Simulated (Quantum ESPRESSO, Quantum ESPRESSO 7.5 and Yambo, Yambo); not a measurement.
## GaAs (F-43m): Bethe-Salpeter spectra with Yambo

Wanted: excitons and ε₂ of GaAs (F-43m), with cost.

Program: Quantum ESPRESSO 7.5 and Yambo 5.3.0. Level of theory: PBE and many-body steps on it, plane waves. Results are calculated unless marked as measured.

Most raw output is cut from this account.

### 1. Starting point

The structure is cubic, space group F-43m (No. 216). The conventional cell has a = 5.654 Å, b = 5.654 Å, c = 5.654 Å, α = 90.00°, β = 90.00°, γ = 90.00°. Nearest to Ga lie 4 As at 2.45 Å. As has 4 Ga at 2.45 Å nearest. Farther neighbours are not listed.

The cell and positions come from the Crystallography Open Database and are kept as given unless a step says otherwise.

### 2. Empty states on the mesh, 4×4×4 mesh, 124 bands

This step: Quantum ESPRESSO 7.5; DFT, PBE, plane waves, norm-conserving pseudopotentials.

The sums over transitions need many empty states on a uniform mesh; this step solves for them.

File pw.in:

```
&control
  calculation = 'nscf'
  prefix = 'x'
  outdir = 'o'
  pseudo_dir = 'pseudo'
/
&system
  ibrav = 0
  nat = 2
  ntyp = 2
  ecutwfc = 104.0
  nbnd = 124
  force_symmorphic = .true.
/
&electrons
  conv_thr = 1e-9
  electron_maxstep = 80
  diago_full_acc = .true.
  diago_thr_init = 5e-6
/
ATOMIC_SPECIES
  Ga 69.723 Ga.upf
  As 74.922 As.upf
CELL_PARAMETERS angstrom
  0.0000000000 2.8268500000 2.8268500000
  2.8268500000 0.0000000000 2.8268500000
  2.8268500000 2.8268500000 0.0000000000
ATOMIC_POSITIONS crystal
  Ga 0.0000000000 0.0000000000 0.0000000000
  As 0.2500000000 0.2500000000 0.2500000000
K_POINTS automatic
  4 4 4 0 0 0
```

Started as:

```bash
> OMP_NUM_THREADS=1 mpirun -n 4 pw.x -nk 4 -in pw.in > pw.out
```

The job ended after 12 s (4 MPI ranks of Arm Neoverse V1, shared host; peak memory 0.43 GiB).

Numbers from this step:

```
gap                                                           : 0.5181 eV
k of the valence top                                          : 0, 0, 0
k of the conduction bottom                                    : 0, 0, 0
least direct gap                                              : 0.5181 eV
k points computed                                             : 8
lowest point of the top converged band, above the valence top : 87.1270 eV
```

On this mesh the gap is 0.518 eV.

The density comes from a self-consistent run that is not shown.

### 3. Conversion and set-up

This step: Yambo 5.3.0; conversion and set-up on PBE, plane waves, norm-conserving pseudopotentials.

The states are converted to the many-body program's format and the q mesh is built.

Started as:

```bash
> (cd o/x.save; p2y > p2y.log; mv SAVE ../..); yambo > setup.log
```

### 4. Screening and self-energy, 4×4×4 mesh, 124 bands, screening to 163.3 eV

Now the one-shot GW correction: screening in the RPA, then the self-energy of the levels asked for.

This step: G0W0 on PBE, plane waves, norm-conserving pseudopotentials.

File gw1.in:

```
HF_and_locXC
gw0
dyson
ppa
em1d
rim_cut
RandQpts= 1000000
RandGvec= 1 RL
EXXRLvcs= 104 Ry
VXCRLvcs= 416 Ry
Chimod= "HARTREE"
% BndsRnXp
 1 | 124 |
%
NGsBlkXp= 12 Ry
% LongDrXp
 1 | 1 | 1 |
%
% GbndRnge
 1 | 124 |
%
DysSolver= "n"
ExtendOut
PPAPntXp= 27.21138 eV
% QPkrange
 1 | 1 | 21 | 24 |
%
```

Started as:

```bash
> OMP_NUM_THREADS=1 mpirun -n 4 yambo -F gw1.in -J gw1 -C gw1 > gw1.log
```

This step gave:

- G0W0 gap on the points computed: 1.176 eV
- starting gap on the mesh: 0.5181 eV
- k of the valence top: 0, 0, 0
- k of the conduction bottom: 0, 0, 0
- least direct G0W0 gap on the computed points: 1.176 eV

The gap on the mesh goes from 0.52 eV to 1.18 eV, a correction of +0.66 eV.

The gap opens by 0.658 eV; the next steps shift the empty bands rigidly by 0.658 eV.

### 5. Empty states on the mesh, 4×4×4 mesh, 32 bands

This step: Quantum ESPRESSO 7.5; DFT, PBE, plane waves, norm-conserving pseudopotentials.

pw.in: that of step 2 with these lines changed.

```diff
@@ -11,3 +11,3 @@
   ecutwfc = 104.0
-  nbnd = 124
+  nbnd = 32
   force_symmorphic = .true.
```

Started as:

```bash
> OMP_NUM_THREADS=1 mpirun -n 4 pw.x -nk 4 -in pw.in > pw.out
```

Run time: 2.3 s. Hardware: 4 MPI ranks; peak memory 0.28 GiB.

This step gave:

| Property | Result |
| --- | --- |
| gap | 0.5181 eV |
| k of the valence top | 0, 0, 0 |
| k of the conduction bottom | 0, 0, 0 |
| least direct gap | 0.5181 eV |
| k points computed | 8 |
| lowest point of the top converged band, above the valence top | 11.57 eV |

On this mesh the gap is 0.518 eV.

### 6. Conversion and set-up

This step: Yambo 5.3.0; conversion and set-up on PBE, plane waves, norm-conserving pseudopotentials.

Started as:

```bash
> (cd o/x.save; p2y > p2y.log; mv SAVE ../..); yambo > setup.log
```

### 7. Excitons

Optical absorption needs the electron-hole interaction, solved here in a basis of vertical transitions on the mesh.

This step: Bethe-Salpeter equation on PBE with a scissors shift, plane waves, norm-conserving pseudopotentials.

File bse3.in:

```
optics
bss
bse
em1s
dipoles
rim_cut
RandQpts= 1000000
RandGvec= 1 RL
Chimod= "HARTREE"
BSKmod= "SEX"
BSEmod= "resonant"
BSSmod= "d"
BSENGexx= 20 Ry
BSENGBlk= 4 Ry
% BSEQptR
 1 | 1 |
%
% BSEBands
 20 | 26 |
%
% BEnRange
 0 | 3 | eV
%
% BDmRange
 0.1 | 0.1 | eV
%
BEnSteps= 61
% BLongDir
 1 | 0 | 0 |
%
% BndsRnXs
 14 | 32 |
%
NGsBlkXs= 4 Ry
% LongDrXs
 1 | 1 | 1 |
%
% KfnQP_E
 0.658 | 1.0 | 1.0 |
%
WRbsWF
FFTGvecs= 47 Ry
```

Started as:

```bash
> OMP_NUM_THREADS=1 mpirun -n 4 yambo -F bse3.in -J bse3 -C bse3 > bse3.log
```

Numbers from this step:

| Quantity | Value |
| --- | --- |
| transitions in the window | 768 |
| direct gap of the transition levels | 1.176 eV |
| lowest state | 1.164 eV |
| first strong exciton (over a fiftieth of the strongest listed) | 1.164 eV |
| binding of the lowest state below the direct gap | 0.01213 eV |
| Coulomb term of one mesh cell | 0.02409 eV |

The binding is 0.50 times the screened Coulomb term of one mesh cell (0.02 eV), so it is not shown settled.

The lowest state lies at 1.164 eV, 0.012 eV under the direct gap.

Lines within 3 meV are set at the lowest of them, and the highest group, which the list may cut short, is left out. Exciton lines, with heights relative to the strongest:

| position (eV) | lines merged | strength, relative |
| --- | --- | --- |
| 1.164 | 3 | 100 |
| 2.661 | 3 | 48 |
| 2.712 | 3 | 0.0 |
| 2.743 | 2 | 0.0 |
| 2.794 | 3 | 0.1 |
| 2.798 | 5 | 0.0 |

Field along x; broadening 0.1 eV; transition window only. Limits: finite bands, cutoff and mesh; screening runs away on this mesh; no spin-orbit coupling; coarse k mesh; exciton not shown settled in the k mesh. Table of ε₂ by photon energy; read off at these points:

| photon energy (eV) | BSE | no electron-hole interaction |
| --- | --- | --- |
| 0.00 | 2.87 | 2.55 |
| 0.10 | 3.39 | 3.00 |
| 0.15 | 3.71 | 3.28 |
| 0.25 | 4.50 | 3.97 |
| 0.30 | 5.00 | 4.40 |
| 0.40 | 6.30 | 5.52 |
| 0.50 | 8.20 | 7.15 |
| 0.55 | 9.51 | 8.26 |
| 0.65 | 13.3 | 11.4 |
| 0.75 | 19.8 | 17.0 |
| 0.80 | 25.1 | 21.3 |
| 0.90 | 44.6 | 37.1 |
| 0.95 | 63.4 | 52.2 |
| 1.05 | 153 | 122 |
| 1.15 | 344 | 296 |
| 1.20 | 311 | 299 |
| 1.30 | 124 | 125 |
| 1.40 | 54.4 | 53.4 |
| 1.45 | 39.4 | 38.1 |
| 1.55 | 23.5 | 22.2 |
| 1.60 | 19.1 | 17.9 |
| 1.70 | 13.7 | 12.6 |
| 1.80 | 10.9 | 9.69 |
| 1.85 | 9.98 | 8.76 |
| 1.95 | 9.03 | 7.6 |
| 2.05 | 8.99 | 7.13 |
| 2.10 | 9.34 | 7.13 |
| 2.20 | 11.0 | 7.63 |
| 2.25 | 12.6 | 8.19 |
| 2.35 | 18.4 | 10.3 |
| 2.45 | 33.1 | 14.7 |
| 2.50 | 48.8 | 18.7 |
| 2.60 | 124 | 35.4 |
| 2.65 | 167 | 53.9 |
| 2.70 | 148 | 86.7 |
| 2.75 | 95.9 | 135 |
| 2.85 | 38.7 | 121 |
| 2.90 | 26.8 | 75.8 |
| 3.00 | 15.1 | 31.6 |

### 8. Triplet (no exchange term)

bse4.in, as its differences from bse3.in of step 7:

```diff
@@ -12,3 +12,3 @@
 BSSmod= "d"
-BSENGexx= 20 Ry
+BSENGexx= 1 RL
 BSENGBlk= 4 Ry
```

Started as:

```bash
> OMP_NUM_THREADS=1 mpirun -n 4 yambo -F bse4.in -J bse4,bse3_W -C bse4 > bse4.log
```

The lowest triplet lies at 1.138 eV; without spin-orbit coupling triplets are dark, so no spectrum is read.

### 9. Empty states on the mesh, 6×6×6 mesh, 32 bands

This step: Quantum ESPRESSO 7.5; DFT, PBE, plane waves, norm-conserving pseudopotentials.

pw.in: that of step 5 with these lines changed.

```diff
@@ -31,2 +31,2 @@
 K_POINTS automatic
-  4 4 4 0 0 0
+  6 6 6 0 0 0
```

Started as:

```bash
> OMP_NUM_THREADS=1 mpirun -n 4 pw.x -nk 4 -in pw.in > pw.out
```

Run time: 3.6 s. Hardware: 4 MPI ranks; peak memory 0.28 GiB; 14 s of CPU time.

Numbers from this step:

* gap: 0.5181 eV
* k of the valence top: 0, 0, 0
* k of the conduction bottom: 0, 0, 0
* least direct gap: 0.5181 eV
* k points computed: 16
* lowest point of the top converged band, above the valence top: 11.57 eV

On this mesh the gap is 0.518 eV.

### 10. Conversion and set-up

This step: Yambo 5.3.0; conversion and set-up on PBE, plane waves, norm-conserving pseudopotentials.

Started as:

```bash
> (cd o/x.save; p2y > p2y.log; mv SAVE ../..); yambo > setup.log
```

### 11. k mesh (6×6×6)

This step: Bethe-Salpeter equation on PBE with a scissors shift, plane waves, norm-conserving pseudopotentials.

bse6.in, as its differences from bse4.in of step 8:

```diff
@@ -12,3 +12,3 @@
 BSSmod= "d"
-BSENGexx= 1 RL
+BSENGexx= 20 Ry
 BSENGBlk= 4 Ry
```

Started as:

```bash
> OMP_NUM_THREADS=1 mpirun -n 4 yambo -F bse6.in -J bse6 -C bse6 > bse6.log
```

This step gave:

```yaml
transitions_in_the_window: 2592
direct_gap_of_the_transition_levels: 1.176 eV
lowest_state: 1.145 eV
first_strong_exciton_over_a_fiftieth_of_the_strongest_listed: 1.145 eV
binding_of_the_lowest_state_below_the_direct_gap: 0.03094 eV
coulomb_term_of_one_mesh_cell: 0.04219 eV
```

The binding is 0.73 times the screened Coulomb term of one mesh cell (0.04 eV), so it is not shown settled.

The lowest state lies at 1.145 eV, 0.031 eV under the direct gap.

### 12. Triplet (no exchange term)

bse7.in, as its differences from bse6.in of step 11:

```diff
@@ -12,3 +12,3 @@
 BSSmod= "d"
-BSENGexx= 20 Ry
+BSENGexx= 1 RL
 BSENGBlk= 4 Ry
```

Started as:

```bash
> OMP_NUM_THREADS=1 mpirun -n 4 yambo -F bse7.in -J bse7,bse6_W -C bse7 > bse7.log
```

The lowest triplet lies at 1.138 eV; without spin-orbit coupling triplets are dark, so no spectrum is read.

### 13. Empty states on the mesh, 8×8×8 mesh, 32 bands

This step: Quantum ESPRESSO 7.5; DFT, PBE, plane waves, norm-conserving pseudopotentials.

pw.in: that of step 9 with these lines changed.

```diff
@@ -31,2 +31,2 @@
 K_POINTS automatic
-  6 6 6 0 0 0
+  8 8 8 0 0 0
```

Started as:

```bash
> OMP_NUM_THREADS=1 mpirun -n 4 pw.x -nk 4 -in pw.in > pw.out
```

It took 6.8 s on 4 MPI ranks; peak memory 0.28 GiB.

Numbers from this step:

* gap: 0.5181 eV
* k of the valence top: 0, 0, 0
* k of the conduction bottom: 0, 0, 0
* least direct gap: 0.5181 eV
* k points computed: 29
* lowest point of the top converged band, above the valence top: 11.57 eV

On this mesh the gap is 0.518 eV.

### 14. Conversion and set-up

This step: Yambo 5.3.0; conversion and set-up on PBE, plane waves, norm-conserving pseudopotentials.

Started as:

```bash
> (cd o/x.save; p2y > p2y.log; mv SAVE ../..); yambo > setup.log
```

### 15. k mesh (8×8×8)

This step: Bethe-Salpeter equation on PBE with a scissors shift, plane waves, norm-conserving pseudopotentials.

bse9.in, as its differences from bse7.in of step 12:

```diff
@@ -12,3 +12,3 @@
 BSSmod= "d"
-BSENGexx= 1 RL
+BSENGexx= 20 Ry
 BSENGBlk= 4 Ry
@@ -18,3 +18,3 @@
 % BSEBands
- 20 | 26 |
+ 20 | 24 |
 %
```

Started as:

```bash
> OMP_NUM_THREADS=1 mpirun -n 4 yambo -F bse9.in -J bse9 -C bse9 > bse9.log
```

This step gave:

```
transitions in the window                                      : 3072
direct gap of the transition levels                            : 1.176 eV
lowest state                                                   : 1.133 eV
first strong exciton (over a fiftieth of the strongest listed) : 1.133 eV
binding of the lowest state below the direct gap               : 0.04286 eV
Coulomb term of one mesh cell                                  : 0.05490 eV
```

The binding is 0.78 times the screened Coulomb term of one mesh cell (0.05 eV), so it is not shown settled.

The lowest state lies at 1.133 eV, 0.043 eV under the direct gap.

Field along x; broadening 0.1 eV; transition window only. Limits: finite bands, cutoff and mesh; mesh may overstate the screening; no spin-orbit coupling; exciton not shown settled in the k mesh. ε₂ against photon energy; read off at these points:

| photon energy (eV) | BSE | no electron-hole interaction |
| --- | --- | --- |
| 0.00 | 0.500 | 0.427 |
| 0.10 | 0.577 | 0.490 |
| 0.20 | 0.678 | 0.572 |
| 0.30 | 0.814 | 0.680 |
| 0.40 | 1.00 | 0.829 |
| 0.50 | 1.28 | 1.04 |
| 0.60 | 1.71 | 1.37 |
| 0.70 | 2.44 | 1.90 |
| 0.85 | 5.04 | 3.65 |
| 0.95 | 10.1 | 6.74 |
| 1.05 | 25.5 | 15.5 |
| 1.15 | 41.8 | 37.3 |
| 1.25 | 18.5 | 25.9 |
| 1.35 | 8.05 | 10.2 |
| 1.45 | 4.53 | 5.13 |
| 1.55 | 3.11 | 3.20 |
| 1.65 | 2.48 | 2.35 |
| 1.75 | 2.25 | 1.95 |
| 1.85 | 2.29 | 1.82 |
| 1.95 | 2.58 | 1.87 |
| 2.05 | 3.27 | 2.13 |
| 2.15 | 4.75 | 2.73 |
| 2.30 | 12.3 | 5.34 |
| 2.40 | 26.6 | 11.2 |
| 2.45 | 27.2 | 16.5 |
| 2.50 | 22.3 | 18.9 |
| 2.60 | 23.9 | 14.2 |
| 2.70 | 42.1 | 20.7 |
| 2.80 | 24.4 | 35.6 |
| 2.90 | 11.4 | 18.5 |
| 3.00 | 8.06 | 9.21 |

The window of bands is narrower than in the first exciton run, so this row is not like for like with it.

The program warns that the window of bands cuts a degenerate level, which breaks the symmetry of states and spectrum.

### 16. Triplet (no exchange term)

bse10.in, as its differences from bse9.in of step 15:

```diff
@@ -12,3 +12,3 @@
 BSSmod= "d"
-BSENGexx= 20 Ry
+BSENGexx= 1 RL
 BSENGBlk= 4 Ry
```

Started as:

```bash
> OMP_NUM_THREADS=1 mpirun -n 4 yambo -F bse10.in -J bse10,bse9_W -C bse10 > bse10.log
```

The lowest triplet lies at 1.130 eV; without spin-orbit coupling triplets are dark, so no spectrum is read.

The program warns that the window of bands cuts a degenerate level, which breaks the symmetry of states and spectrum.

### 17. Empty states on the mesh, 10×10×10 mesh, 32 bands

This step: Quantum ESPRESSO 7.5; DFT, PBE, plane waves, norm-conserving pseudopotentials.

pw.in: that of step 13 with these lines changed.

```diff
@@ -31,2 +31,2 @@
 K_POINTS automatic
-  8 8 8 0 0 0
+  10 10 10 0 0 0
```

Started as:

```bash
> OMP_NUM_THREADS=1 mpirun -n 4 pw.x -nk 4 -in pw.in > pw.out
```

Run time: 9.2 s. Hardware: 4 MPI ranks; peak memory 0.28 GiB.

Numbers from this step:

| Property | Result |
| --- | --- |
| gap | 0.5181 eV |
| k of the valence top | 0, 0, 0 |
| k of the conduction bottom | 0, 0, 0 |
| least direct gap | 0.5181 eV |
| k points computed | 47 |
| lowest point of the top converged band, above the valence top | 11.57 eV |

On this mesh the gap is 0.518 eV.

### 18. Conversion and set-up

This step: Yambo 5.3.0; conversion and set-up on PBE, plane waves, norm-conserving pseudopotentials.

Started as:

```bash
> (cd o/x.save; p2y > p2y.log; mv SAVE ../..); yambo > setup.log
```

### 19. k mesh (10×10×10)

This step: Bethe-Salpeter equation on PBE with a scissors shift, plane waves, norm-conserving pseudopotentials.

bse12.in, as its differences from bse10.in of step 16:

```diff
@@ -12,3 +12,3 @@
 BSSmod= "d"
-BSENGexx= 1 RL
+BSENGexx= 20 Ry
 BSENGBlk= 4 Ry
@@ -18,3 +18,3 @@
 % BSEBands
- 20 | 24 |
+ 21 | 24 |
 %
```

Started as:

```bash
> OMP_NUM_THREADS=1 mpirun -n 4 yambo -F bse12.in -J bse12 -C bse12 > bse12.log
```

Numbers from this step:

```
transitions in the window                                      : 4000
direct gap of the transition levels                            : 1.176 eV
lowest state                                                   : 1.128 eV
first strong exciton (over a fiftieth of the strongest listed) : 1.128 eV
binding of the lowest state below the direct gap               : 0.04812 eV
Coulomb term of one mesh cell                                  : 0.05971 eV
```

The binding is 0.81 times the screened Coulomb term of one mesh cell (0.06 eV), so it is not shown settled.

The lowest state lies at 1.128 eV, 0.048 eV under the direct gap.

The window of bands is narrower than in the first exciton run, so this row is not like for like with it.

The program warns that the window of bands cuts a degenerate level, which breaks the symmetry of states and spectrum.

### 20. Triplet (no exchange term)

bse13.in, as its differences from bse12.in of step 19:

```diff
@@ -12,3 +12,3 @@
 BSSmod= "d"
-BSENGexx= 20 Ry
+BSENGexx= 1 RL
 BSENGBlk= 4 Ry
```

Started as:

```bash
> OMP_NUM_THREADS=1 mpirun -n 4 yambo -F bse13.in -J bse13,bse12_W -C bse13 > bse13.log
```

The lowest triplet lies at 1.126 eV; without spin-orbit coupling triplets are dark, so no spectrum is read.

The program warns that the window of bands cuts a degenerate level, which breaks the symmetry of states and spectrum.

### 21. Empty states on the mesh, 12×12×12 mesh, 32 bands

This step: Quantum ESPRESSO 7.5; DFT, PBE, plane waves, norm-conserving pseudopotentials.

pw.in: that of step 17 with these lines changed.

```diff
@@ -31,2 +31,2 @@
 K_POINTS automatic
-  10 10 10 0 0 0
+  12 12 12 0 0 0
```

Started as:

```bash
> OMP_NUM_THREADS=1 mpirun -n 4 pw.x -nk 4 -in pw.in > pw.out
```

Elapsed: 13 s, on 4 MPI ranks; peak memory 0.28 GiB; 53 s of CPU time.

This step gave:

| Quantity | Value |
| --- | --- |
| gap | 0.5181 eV |
| k of the valence top | 0, 0, 0 |
| k of the conduction bottom | 0, 0, 0 |
| least direct gap | 0.5181 eV |
| k points computed | 72 |
| lowest point of the top converged band, above the valence top | 11.57 eV |

On this mesh the gap is 0.518 eV.

### 22. Conversion and set-up

This step: Yambo 5.3.0; conversion and set-up on PBE, plane waves, norm-conserving pseudopotentials.

Started as:

```bash
> (cd o/x.save; p2y > p2y.log; mv SAVE ../..); yambo > setup.log
```

### 23. k mesh (12×12×12)

This step: Bethe-Salpeter equation on PBE with a scissors shift, plane waves, norm-conserving pseudopotentials.

bse15.in, as its differences from bse13.in of step 20:

```diff
@@ -12,3 +12,3 @@
 BSSmod= "d"
-BSENGexx= 1 RL
+BSENGexx= 20 Ry
 BSENGBlk= 4 Ry
```

Started as:

```bash
> OMP_NUM_THREADS=1 mpirun -n 4 yambo -F bse15.in -J bse15 -C bse15 > bse15.log
```

This step gave:

| Item | Value |
| --- | --- |
| transitions in the window | 6912 |
| direct gap of the transition levels | 1.176 eV |
| lowest state | 1.128 eV |
| first strong exciton (over a fiftieth of the strongest listed) | 1.128 eV |
| binding of the lowest state below the direct gap | 0.04855 eV |
| Coulomb term of one mesh cell | 0.05896 eV |

The binding is 0.82 times the screened Coulomb term of one mesh cell (0.06 eV), so it is not shown settled.

The lowest state lies at 1.128 eV, 0.049 eV under the direct gap.

Field along x; broadening 0.1 eV; transition window only. Limits: finite bands, cutoff and mesh; no spin-orbit coupling; exciton not shown settled in the k mesh. The ε₂ by photon energy; read off at these points:

| photon energy (eV) | BSE | no electron-hole interaction |
| --- | --- | --- |
| 0.00 | 0.228 | 0.187 |
| 0.10 | 0.253 | 0.207 |
| 0.20 | 0.284 | 0.230 |
| 0.30 | 0.323 | 0.260 |
| 0.40 | 0.375 | 0.300 |
| 0.50 | 0.448 | 0.354 |
| 0.60 | 0.557 | 0.432 |
| 0.70 | 0.735 | 0.556 |
| 0.85 | 1.34 | 0.946 |
| 0.95 | 2.52 | 1.61 |
| 1.05 | 6.03 | 3.49 |
| 1.15 | 9.04 | 8.09 |
| 1.25 | 4.10 | 5.72 |
| 1.35 | 2.09 | 2.46 |
| 1.45 | 1.47 | 1.44 |
| 1.55 | 1.30 | 1.10 |
| 1.65 | 1.38 | 1.03 |
| 1.75 | 1.69 | 1.13 |
| 1.85 | 2.47 | 1.43 |
| 1.95 | 4.66 | 2.25 |
| 2.05 | 9.51 | 4.65 |
| 2.15 | 6.86 | 7.01 |
| 2.30 | 4.52 | 3.24 |
| 2.40 | 6.19 | 3.20 |
| 2.50 | 12.2 | 4.68 |
| 2.60 | 24.1 | 9.45 |
| 2.70 | 26.6 | 16.1 |
| 2.80 | 16.9 | 19.1 |
| 2.90 | 11.2 | 11.1 |
| 3.00 | 13.9 | 8.99 |

The window of bands is narrower than in the first exciton run, so this row is not like for like with it.

The program warns that the window of bands cuts a degenerate level, which breaks the symmetry of states and spectrum.

(Part 1 of 2 ends here.)

[Paths, hosts, dates, memory and timing lines, banners, echoed tables and standing remarks are left out of the program output.]

[Logs are printed without paths, hosts, clocks, repeated set-up lines and the standing remarks that a program may print on its own settings, such as how far it seeks lower states.]

[Runs of the session that timed out or met a known fault of the program may be left out.]

[Hosts, paths, dates, database ids (printed as entryN), source tags and the programs' standing remarks are cut or masked in the printed files.]
